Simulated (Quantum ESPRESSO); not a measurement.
# GdAl2: which magnetic order is lowest

A self-consistent run ends on one state, which hangs on the start. Several orders of GdAl2 are started in Quantum ESPRESSO and their energies compared.

Main program and level: Quantum ESPRESSO 7.5; PBE with U = 6 eV on Gd f (atomic projectors); plane waves with SSSP 1.3 efficiency PBE potentials, no spin-orbit coupling.

## (1) The starting structure

The structure is cubic, space group Fd-3m (No. 227). Conventional cell: a = 7.884 Å, b = 7.884 Å, c = 7.884 Å, α = 90.00°, β = 90.00°, γ = 90.00°. Gd has 12 Al at 3.27 Å and 4 Gd at 3.41 Å nearest. Nearest to Al lie 6 Al at 2.79 Å and 6 Gd at 3.27 Å. Farther neighbours are not listed.

Structure file:

```cif
data_structure
_symmetry_space_group_name_H-M 'Fd-3m:1'
_symmetry_Int_Tables_number 227
_cell_length_a 7.8844
_cell_length_b 7.8844
_cell_length_c 7.8844
_cell_angle_alpha 90.000
_cell_angle_beta 90.000
_cell_angle_gamma 90.000
_cell_volume 490.12
loop_
_atom_site_label
_atom_site_type_symbol
_atom_site_symmetry_multiplicity
_atom_site_Wyckoff_symbol
_atom_site_fract_x
_atom_site_fract_y
_atom_site_fract_z
_atom_site_occupancy
Gd1 Gd 8 a 0.50000 0.00000 0.50000 1
Al1 Al 16 d 0.12500 0.62500 0.12500 1
```

The cell comes from Materials Project 2023-11-01, a database of computed structures, and need not be the stable phase.

## (2) Run 1 (ferro ++)

The signs are those of the starting moments on the seeded atoms, the atoms that are given a moment.

Input file pw.in:

```
&CONTROL
  calculation = 'scf'
  prefix = 'pwscf'
  outdir = './tmp'
  pseudo_dir = './pseudo'
  disk_io = 'nowf'
/
&SYSTEM
  ibrav = 0
  celldm(1) = 8
  nat = 6
  ntyp = 2
  ecutwfc = 50
  ecutrho = 400
  nbnd = 41
  occupations = 'smearing'
  smearing = 'fd'
  degauss = 0.00367493
  nspin = 2
  starting_magnetization(1) = 0.3889
  starting_magnetization(2) = 0
/
&ELECTRONS
  conv_thr = 1.2d-08
  electron_maxstep = 150
  mixing_beta = 0.3
/
ATOMIC_SPECIES
Gd    157.2500 Gd.paw.z_18.atompaw.wentzcovitch.v1.2.upf
Al     26.9815 Al.pbe-n-kjpaw_psl.1.0.0.UPF
CELL_PARAMETERS alat
   0.0000000000000    0.9312083528628    0.9312083528628
   0.9312083528628    0.0000000000000    0.9312083528628
   0.9312083528628    0.9312083528628    0.0000000000000
ATOMIC_POSITIONS crystal
Gd      0.5000000000    0.5000000000    0.5000000000
Gd      0.7500000000    0.7500000000    0.7500000000
Al      0.1250000000    0.1250000000    0.1250000000
Al      0.6250000000    0.1250000000    0.1250000000
Al      0.1250000000    0.6250000000    0.1250000000
Al      0.1250000000    0.1250000000    0.6250000000
K_POINTS automatic
8 8 8 0 0 0
HUBBARD {atomic}
U Gd-4f 6.0000
```

Command:

```sh
OMP_NUM_THREADS=1 mpirun -n 4 pw.x -nk 4 -in pw.in > pw.out
```

The log of the run:

```text
Program PWSCF v.7.5 starts

     file Gd.paw.z_18.atompaw.wentzcovitch.v1.2.upf: wavefunction(s)  6S 0P 5D 0D 4F 0F renormalized
     file Al.pbe-n-kjpaw_psl.1.0.0.UPF: wavefunction(s)  3S 3P renormalized
     Message from routine setup:
     using ibrav=0 with symmetry is DISCOURAGED, use correct ibrav instead

     K-points division:     npool     =       4
     Subspace diagonalization in iterative solution of the eigenvalue problem:

     G-vector sticks info
     --------------------
     sticks:   dense  smooth     PW     G-vecs:    dense   smooth      PW
     Sum        3055    1531    439               111643    39597    6183

     Using Slab Decomposition

     bravais-lattice index     =            0
     lattice parameter (alat)  =       8.0000  a.u.
     unit-cell volume          =     826.8763 (a.u.)^3
     number of atoms/cell      =            6
     number of atomic types    =            2
     number of electrons       =        48.00
     number of Kohn-Sham states=           41
     kinetic-energy cutoff     =      50.0000  Ry
     charge density cutoff     =     400.0000  Ry
     scf convergence threshold =      1.2E-08
     mixing beta               =       0.3000
     number of iterations used =            8  plain     mixing
     Exchange-correlation= SLA  PW   PBX  PBC
                           (   1   4   3   4   0   0   0)
     Hubbard projectors: atomic
     Hubbard parameters of DFT+U (Dudarev formulation) in eV:
     U(Gd-4f) =  6.0000

     Internal variables: lda_plus_u =T, lda_plus_u_kind = 0

     Internal variables: orbital_resolved =F, hub_pot_fix =F, apply_U = F

     celldm(1)=   8.000000  celldm(2)=   0.000000  celldm(3)=   0.000000
     celldm(4)=   0.000000  celldm(5)=   0.000000  celldm(6)=   0.000000

     crystal axes: (cart. coord. in units of alat)
               a(1) = (   0.000000   0.931208   0.931208 )
               a(2) = (   0.931208   0.000000   0.931208 )
               a(3) = (   0.931208   0.931208   0.000000 )

     reciprocal axes: (cart. coord. in units 2 pi/alat)
               b(1) = ( -0.536937  0.536937  0.536937 )
               b(2) = (  0.536937 -0.536937  0.536937 )
               b(3) = (  0.536937  0.536937 -0.536937 )

     PseudoPot. # 1 for Gd read from file:
     Gd.paw.z_18.atompaw.wentzcovitch.v1.2.upf
     Pseudo is Projector augmented-wave + core cor, Zval = 18.0
     Generated using ATOMPAW code
     Shape of augmentation charge: BESSEL
     Using radial grid of 1110 points,  8 beta functions with:
                l(1) =   0
                l(2) =   0
                l(3) =   1
                l(4) =   1
                l(5) =   2
                l(6) =   2
                l(7) =   3
                l(8) =   3
     Q(r) pseudized with 0 coefficients

     PseudoPot. # 2 for Al read from file:
     Al.pbe-n-kjpaw_psl.1.0.0.UPF
     Pseudo is Projector augmented-wave + core cor, Zval =  3.0
     Generated using "atomic" code by A. Dal Corso  v.5.1
     Shape of augmentation charge: PSQ
     Using radial grid of 1135 points,  6 beta functions with:
                l(1) =   0
                l(2) =   0
                l(3) =   1
                l(4) =   1
                l(5) =   2
                l(6) =   2
     Q(r) pseudized with 0 coefficients

     atomic species   valence    mass     pseudopotential
     Gd               18.00   157.25000     Gd( 1.00)
     Al                3.00    26.98150     Al( 1.00)

     Starting magnetic structure
     atomic species   magnetization
     Gd              0.389
     Al              0.000

     48 Sym. Ops., with inversion, found (24 have fractional translation)

   Cartesian axes

     site n.     atom                  positions (alat units)
         1        Gd     tau(   1) = (   0.9312084   0.9312084   0.9312084  )
         2        Gd     tau(   2) = (   1.3968125   1.3968125   1.3968125  )
         3        Al     tau(   3) = (   0.2328021   0.2328021   0.2328021  )
         4        Al     tau(   4) = (   0.2328021   0.6984063   0.6984063  )
         5        Al     tau(   5) = (   0.6984063   0.2328021   0.6984063  )
         6        Al     tau(   6) = (   0.6984063   0.6984063   0.2328021  )

     number of k points=    29  Fermi-Dirac smearing, width (Ry)=  0.0037
                       cart. coord. in units 2pi/alat
        k(    1) = (   0.0000000   0.0000000   0.0000000), wk =   0.0019531
        k(    2) = (   0.0671171   0.0671171  -0.0671171), wk =   0.0156250
        k(    3) = (   0.1342342   0.1342342  -0.1342342), wk =   0.0156250
        k(    4) = (   0.2013513   0.2013513  -0.2013513), wk =   0.0156250
        k(    5) = (  -0.2684684  -0.2684684   0.2684684), wk =   0.0078125
        [... 24 further k-points ...]

     Dense  grid:   111643 G-vectors     FFT dimensions: (  72,  72,  72)

     Smooth grid:    39597 G-vectors     FFT dimensions: (  48,  48,  48)

     Generating pointlists ...
     new r_m :   0.3185 (alat units)  2.5480 (a.u.) for type    1
     new r_m :   0.2716 (alat units)  2.1729 (a.u.) for type    2

     Initial potential from superposition of free atoms

     starting charge      47.9805, renormalised to      48.0000

     STARTING HUBBARD OCCUPATIONS:

     =================== HUBBARD OCCUPATIONS ===================
     ------------------------ ATOM    1 ------------------------
     Tr[ns(  1)] (up, down, total) =   7.00000  0.00000  7.00000
     Atomic magnetic moment for atom   1 =   7.00000
     [... lines left out ...]
     ------------------------ ATOM    2 ------------------------
     Tr[ns(  2)] (up, down, total) =   7.00000  0.00000  7.00000
     Atomic magnetic moment for atom   2 =   7.00000
     [... lines left out ...]
     Number of occupied Hubbard levels =   14.0000

     Atomic wfc used for Hubbard projectors are NOT orthogonalized

     Starting wfcs are   80 randomized atomic wfcs
     Checking if some PAW data can be deallocated...

     Self-consistent Calculation

     iteration #  1     ecut=    50.00 Ry     beta= 0.30
     Davidson diagonalization with overlap
     ethr =  1.00E-02,  avg # of iterations =  3.7

     =================== HUBBARD OCCUPATIONS ===================
     ------------------------ ATOM    1 ------------------------
     Tr[ns(  1)] (up, down, total) =   7.00647  0.02130  7.02777
     Atomic magnetic moment for atom   1 =   6.98516
     [... lines left out ...]
     ------------------------ ATOM    2 ------------------------
     Tr[ns(  2)] (up, down, total) =   7.00647  0.02130  7.02777
     Atomic magnetic moment for atom   2 =   6.98516
     [... lines left out ...]
     Number of occupied Hubbard levels =   14.0555

     total energy              =   -1525.95636934 Ry
     estimated scf accuracy    <       0.50285245 Ry

     total magnetization       =    15.55 Bohr mag/cell
     absolute magnetization    =    15.84 Bohr mag/cell

     iteration #  2     ecut=    50.00 Ry     beta= 0.30
     Davidson diagonalization with overlap
     ethr =  1.05E-03,  avg # of iterations =  1.9

     total energy              =   -1526.21143257 Ry
     estimated scf accuracy    <       0.25698488 Ry

     total magnetization       =    15.44 Bohr mag/cell
     absolute magnetization    =    15.73 Bohr mag/cell

     iteration #  3     ecut=    50.00 Ry     beta= 0.30
     Davidson diagonalization with overlap
     ethr =  5.35E-04,  avg # of iterations =  1.6

     total energy              =   -1526.22431299 Ry
     estimated scf accuracy    <       0.00353716 Ry

     total magnetization       =    15.13 Bohr mag/cell
     absolute magnetization    =    15.48 Bohr mag/cell

     [... further iterations left out ...]

     iteration #  9     ecut=    50.00 Ry     beta= 0.30
     Davidson diagonalization with overlap
     ethr =  8.21E-09,  avg # of iterations =  3.0

     total energy              =   -1526.22787411 Ry
     estimated scf accuracy    <       0.00000027 Ry

     total magnetization       =    14.99 Bohr mag/cell
     absolute magnetization    =    15.24 Bohr mag/cell

     iteration # 10     ecut=    50.00 Ry     beta= 0.30
     Davidson diagonalization with overlap
     ethr =  5.55E-10,  avg # of iterations =  3.9

     total energy              =   -1526.22787423 Ry
     estimated scf accuracy    <       0.00000026 Ry

     total magnetization       =    14.99 Bohr mag/cell
     absolute magnetization    =    15.24 Bohr mag/cell

     iteration # 11     ecut=    50.00 Ry     beta= 0.30
     Davidson diagonalization with overlap
     ethr =  5.33E-10,  avg # of iterations =  4.0

     total energy              =   -1526.22787452 Ry
     estimated scf accuracy    <       0.00000002 Ry

     total magnetization       =    14.98 Bohr mag/cell
     absolute magnetization    =    15.24 Bohr mag/cell

     iteration # 12     ecut=    50.00 Ry     beta= 0.30
     Davidson diagonalization with overlap
     ethr =  3.38E-11,  avg # of iterations =  3.8

     Magnetic moment per site  (integrated on atomic sphere of radius R)
     atom   1 (R=0.318)  charge= 16.1072  magn=  7.2851
     atom   2 (R=0.318)  charge= 16.1072  magn=  7.2851
     atom   3 (R=0.272)  charge=  1.6095  magn= -0.0204
     atom   4 (R=0.272)  charge=  1.6095  magn= -0.0204
     atom   5 (R=0.272)  charge=  1.6095  magn= -0.0204
     atom   6 (R=0.272)  charge=  1.6095  magn= -0.0204

     End of self-consistent calculation

     =================== HUBBARD OCCUPATIONS ===================
     ------------------------ ATOM    1 ------------------------
     Tr[ns(  1)] (up, down, total) =   7.00990  0.01893  7.02884
     Atomic magnetic moment for atom   1 =   6.99097
     [... lines left out ...]
     ------------------------ ATOM    2 ------------------------
     Tr[ns(  2)] (up, down, total) =   7.00990  0.01893  7.02884
     Atomic magnetic moment for atom   2 =   6.99097
     [... lines left out ...]
     Number of occupied Hubbard levels =   14.0577

     [... lines left out ...]
     the Fermi energy is    10.8336 ev

!    total energy              =   -1526.22787454 Ry
     total all-electron energy =     -3310.799001 Ry
     estimated scf accuracy    <          1.3E-09 Ry
     smearing contrib. (-TS)   =      -0.00137951 Ry
     internal energy E=F+TS    =   -1526.22649503 Ry

     The total energy is F=E-TS. E is the sum of the following terms:
     one-electron contribution =    -259.96204929 Ry
     hartree contribution      =     159.33192050 Ry
     xc contribution           =     -57.72462963 Ry
     ewald contribution        =    -297.93809355 Ry
     Hubbard energy            =       0.00395429 Ry
     one-center paw contrib.   =   -1069.93759736 Ry

     total magnetization       =    14.98 Bohr mag/cell
     absolute magnetization    =    15.24 Bohr mag/cell

     convergence has been achieved in  12 iterations

=------------------------------------------------------------------------------=
   JOB DONE.
=------------------------------------------------------------------------------=
```

Wall time 2.4 min (4 MPI ranks of Arm Neoverse V1, shared host); peak memory 1.8 GiB; 9.5 min of CPU time.

Spin moment in the atom's sphere by atom:

| atom | spin moment in the atom's sphere (μB) |
| --- | --- |
| Gd1 | 7.29 |
| Gd2 | 7.29 |
| Al3 | -0.02 |
| Al4 | -0.02 |
| Al5 | -0.02 |
| Al6 | -0.02 |

This step gave:

| Quantity | Value |
| --- | --- |
| smearing term TS | 0.01877 eV |
| magnetization | 14.98 μB |
| absolute magnetization | 15.24 μB |
| final state | ferromagnetic |

(Continued in part 2 of 3.)

[Logs and program files are shortened in this print: banners, set-up blocks, solver, clock and traceback lines can be left out without a mark of their own.]

[Logs are printed without paths, hosts, clocks, repeated set-up lines and the standing remarks that a program may print on its own settings, such as how far it seeks lower states.]

[Hosts, paths, dates, database ids (printed as entryN), source tags and the programs' standing remarks are cut or masked in the printed files.]

[Where a cell is said to come from a database of computed structures, the database is the Materials Project.]
